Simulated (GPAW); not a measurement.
**Cost against accuracy in the optics of WC (Qusongite)**

Settings are changed, step by step, from a base run on WC (Qusongite).

Calculated with GPAW 26.7.0; DFT, LDA, plane-wave PAW (GPAW data sets), scalar-relativistic, RPA, optical limit.

Report form: the programs' logs are mostly left out.

## (1) Starting point

The structure is hexagonal, space group P-6m2 (No. 187). The conventional cell has a = 2.907 Å, b = 2.907 Å, c = 2.837 Å, α = 90.00°, β = 90.00°, γ = 120.00°. Nearest to W lie 6 C at 2.20 Å. Nearest to C lie 6 W at 2.20 Å. Farther neighbours are not listed.

## (2) Ground state

First the ground state: is it a metal or has it a gap?

This step: DFT, LDA, plane-wave PAW (GPAW data sets), scalar-relativistic, ground state (GPAW 26.7.0).

gs.py

```python
from ase import Atoms
from ase.dft.bandgap import bandgap
from gpaw import GPAW, PW, FermiDirac

atoms = Atoms(['W', 'C'],
              cell=[[2.90650000, 0.00000000, 0.00000000],
                    [-1.45325000, 2.51710284, 0.00000000],
                    [0.00000000, 0.00000000, 2.83660000]],
              scaled_positions=[[0.00000000, 0.00000000, 0.00000000],
                                [0.66666667, 0.33333333, 0.50000000]],
              pbc=[True, True, True])
atoms.calc = GPAW(mode=PW(450), xc='LDA', kpts={'size': (9, 9, 8), 'gamma': True},
                  occupations=FermiDirac(0.05), maxiter=150, txt='gs.txt')
print('energy (eV)', atoms.get_potential_energy())
print('Fermi level (eV)', atoms.calc.get_fermi_level())
print('valence electrons', atoms.calc.get_number_of_electrons())
print('gap (eV)', bandgap(atoms.calc, output=None)[0])
print('direct gap (eV)', bandgap(atoms.calc, direct=True, output=None)[0])
atoms.calc.write('gs.gpw')
```

Started as:

```console
$ OMP_NUM_THREADS=1 python gs.py
```

Wall time 14 s (1 thread of Arm Neoverse V2, shared host); peak memory 0.14 GiB.

This step gave:

```
energy       : -23.44 eV
Fermi energy : 13.81 eV
electrons    : 18
```

There are states at the Fermi level within the smearing, so the occupations stay smeared and the carriers get a Drude term.

## (3) Bands for the response

The response needs many more empty bands than the density does.

This step: DFT, LDA, plane-wave PAW (GPAW data sets), scalar-relativistic, bands at fixed density (GPAW 26.7.0).

nscf.py

```python
from ase.dft.bandgap import bandgap
from gpaw import GPAW, FermiDirac

calc = GPAW('gs.gpw').fixed_density(kpts={'size': (18, 18, 18), 'gamma': True}, nbands=25, convergence={'bands': 19},
                                    occupations=FermiDirac(0.05), txt='nscf.txt')
print('gap (eV)', bandgap(calc, output=None)[0])
print('direct gap (eV)', bandgap(calc, direct=True, output=None)[0])
calc.write('full.gpw', mode='all')
```

Started as:

```console
$ OMP_NUM_THREADS=1 python nscf.py
```

Run time: 1.8 min. Hardware: 1 thread; peak memory 0.4 GiB.

## (4) Dielectric function, RPA

Local fields let the induced charge screen the field inside the cell, which as a rule lowers ε, most along directions where the density is uneven.

This step: DFT, LDA, plane-wave PAW (GPAW data sets), scalar-relativistic, RPA, optical limit (GPAW 26.7.0).

df.py

```python
from gpaw.response.df import DielectricFunction

df = DielectricFunction('full.gpw', frequencies={'type': 'nonlinear', 'domega0': 0.03, 'omega2': 8},
                        ecut=50,
                        eta=0.1,
                        nbands=19,
                        rate=0.05,
                        txt='df.txt')
for direction in ['x', 'z']:
    df.get_dielectric_function(xc='RPA', direction=direction, filename=f'df_{direction}.csv')
```

Started as:

```console
$ OMP_NUM_THREADS=1 python df.py
```

Wall time 21 s (1 thread); peak memory 0.27 GiB.

The Im ε has structure finer than the step of the table below, so its rows give means over 0.5 eV, whole bins alone (the curve runs from 0.305 to 19.9 eV). Peaks (eV: height): E ∥ x 1.42: 10.4, 3.34: 18.2, 4.11: 17.8, 6.82: 12.9; E ∥ z 1.80: 13.3, 2.86: 24.8, 3.22: 24.4, 7.38: 17.4.

Sum at mesh points, not converged in k. Table of Im ε by photon energy; means over each step:

```csv
photon energy (eV),E ∥ x,E ∥ z
1.0,6.59,4.82
1.5,8.93,9.47
2.0,8.25,10.8
2.5,12.4,16.5
3.0,15.2,23.1
3.5,16.1,19.2
4.0,16.4,14.6
4.5,15.7,13.2
5.0,13.1,14.3
5.5,10.3,13.2
6.0,9.01,12.9
6.5,10.1,11.2
7.0,12.4,13.5
7.5,11.4,15.9
8.0,11.8,10.6
8.5,10.1,6.26
9.0,7.63,4.79
9.5,6.47,4.31
10.0,5.64,3.63
10.5,5.12,3.78
11.0,4.74,3.88
11.5,4.67,4.60
12.0,3.28,4.75
12.5,2.37,5.05
13.0,1.85,4.37
13.5,1.64,3.35
14.0,1.91,3.23
14.5,1.95,3.17
15.0,2.17,3.22
15.5,2.42,2.24
16.0,2.45,1.48
16.5,1.88,1.16
17.0,1.83,1.29
17.5,1.97,1.42
18.0,1.65,1.33
18.5,1.25,1.23
19.0,0.854,1.02
19.5,0.911,0.778
```

## (5) Fewer bands

The geometry of step 4 again, with the band count changed.

How many empty bands does the window need?

df.py: that of step 4 with these lines changed.

```diff
@@ -5,6 +5,6 @@
                         eta=0.1,
-                        nbands=19,
+                        nbands=12,
                         rate=0.05,
                         txt='df.txt')
-for direction in ['x', 'z']:
+for direction in ['x']:
     df.get_dielectric_function(xc='RPA', direction=direction, filename=f'df_{direction}.csv')
```

Started as:

```console
$ OMP_NUM_THREADS=1 python df.py
```

Wall time 14 s (1 thread); peak memory 0.27 GiB.

The runs together. The Im ε by photon energy; read off at these points:

| photon energy (eV) | base run | fewer bands |
| --- | --- | --- |
| 0.50 | 12.1 | 12.1 |
| 1.00 | 6.15 | 6.14 |
| 1.42 | 10.3 | 10.3 |
| 1.50 | 9.08 | 9.05 |
| 2.00 | 7.32 | 7.30 |
| 2.50 | 13.6 | 13.6 |
| 3.00 | 15.1 | 15.1 |
| 3.34 | 18.2 | 18.1 |
| 3.50 | 15.4 | 15.4 |
| 4.00 | 16.2 | 16.1 |
| 4.11 | 17.8 | 17.7 |
| 4.50 | 16.2 | 16.1 |
| 5.00 | 12.7 | 12.7 |
| 5.50 | 9.93 | 9.80 |
| 6.00 | 8.41 | 8.30 |
| 6.50 | 9.86 | 9.63 |
| 6.82 | 12.9 | 12.3 |
| 7.00 | 12.2 | 11.6 |
| 7.50 | 11.1 | 10.1 |
| 8.00 | 11.6 | 9.01 |
| 8.21 | 12.3 | 9.05 |
| 8.50 | 9.75 | 7.06 |
| 9.00 | 7.67 | 5.32 |
| 9.50 | 6.54 | 4.64 |
| 10.00 | 5.75 | 3.43 |
| 10.50 | 5.18 | - |
| 11.00 | 4.63 | - |
| 11.50 | 4.81 | - |
| 12.00 | 3.15 | - |
| 12.50 | 2.35 | - |
| 13.00 | 1.87 | - |
| 13.50 | 1.61 | - |
| 14.00 | 1.93 | - |
| 14.50 | 1.99 | - |
| 15.00 | 2.14 | - |
| 15.50 | 2.39 | - |
| 16.00 | 2.45 | - |
| 16.50 | 1.79 | - |
| 17.00 | 1.81 | - |
| 17.50 | 1.99 | - |
| 18.00 | 1.61 | - |
| 18.50 | 1.22 | - |
| 19.00 | 0.817 | - |
| 19.50 | 0.916 | - |

## (6) ALDA kernel

ALDA on top of RPA lets exchange and correlation respond too.

This step: DFT, LDA, plane-wave PAW (GPAW data sets), scalar-relativistic, linear-response TDDFT with the ALDA kernel, optical limit (GPAW 26.7.0).

df.py

```python
from gpaw.response.df import DielectricFunction

df = DielectricFunction('full.gpw', frequencies={'type': 'nonlinear', 'domega0': 0.03, 'omega2': 8},
                        ecut=50,
                        eta=0.1,
                        nbands=19,
                        rate=0.05,
                        txt='df.txt')
for direction in ['x']:
    df.get_dielectric_function(xc='ALDA', direction=direction, filename=f'df_{direction}.csv')
```

Started as:

```console
$ OMP_NUM_THREADS=1 python df.py
```

Wall time 21 s (1 thread); peak memory 0.42 GiB.

The Im ε has structure finer than the step of the table below, so its rows give means over 0.5 eV, whole bins alone (the curve runs from 0.305 to 19.9 eV). Peaks (eV: height): base run 1.42: 10.4, 3.34: 18.2, 4.11: 17.8, 6.82: 12.9; ALDA kernel 1.42: 10.4, 3.34: 18.2, 4.11: 17.8, 6.82: 12.9, 8.21: 12.5.

The runs together. The Im ε by photon energy; means over each step:

```
photon energy (eV)  base run  ALDA kernel
               1.0      6.59         6.62
               1.5      8.93         8.98
               2.0      8.25         8.31
               2.5      12.4         12.5
               3.0      15.2         15.3
               3.5      16.1         16.1
               4.0      16.4         16.4
               4.5      15.7         15.6
               5.0      13.1         12.9
               5.5      10.3         10.2
               6.0      9.01         8.99
               6.5      10.1         10.1
               7.0      12.4         12.5
               7.5      11.4         11.5
               8.0      11.8         12.0
               8.5      10.1         10.2
               9.0      7.63         7.69
               9.5      6.47         6.50
              10.0      5.64         5.62
              10.5      5.12         5.10
              11.0      4.74         4.72
              11.5      4.67         4.63
              12.0      3.28         3.22
              12.5      2.37         2.33
              13.0      1.85         1.83
              13.5      1.64         1.64
              14.0      1.91         1.94
              14.5      1.95         2.00
              15.0      2.17         2.21
              15.5      2.42         2.48
              16.0      2.45         2.48
              16.5      1.88         1.90
              17.0      1.83         1.85
              17.5      1.97         1.98
              18.0      1.65         1.65
              18.5      1.25         1.26
              19.0     0.854        0.862
              19.5     0.911        0.936
```

## (7) Results

What this shows: The carriers' damping of 0.05 eV is typed, not computed; it shapes the response at the lowest energies. Spin-orbit coupling is left out although heavy atoms are present. In this version of GPAW the matrix elements of the optical limit are incomplete, which can lower ε − 1 by up to a tenth where first-row anions or d states rule, and shift it by more in d metals. GPAW's carrier term has the form −ωp²/(ω + i·rate)², which damps like twice the rate and fails at low energy, so the curves leave the lowest energies out. In the base run the sum runs over mesh points 0.14 Å⁻¹ apart with no interpolation, so peaks are partly noise of the mesh, and the Drude plasma energy, a sum over the Fermi surface, isn't converged.

[Machine, clock and banner lines and Python warnings are left out of the logs.]

[Logs are printed without paths, hosts, clocks, repeated set-up lines and the standing remarks that a program may print on its own settings, such as how far it seeks lower states.]

[Hosts, paths, dates, database ids (printed as entryN), source tags and the programs' standing remarks are cut or masked in the printed files.]
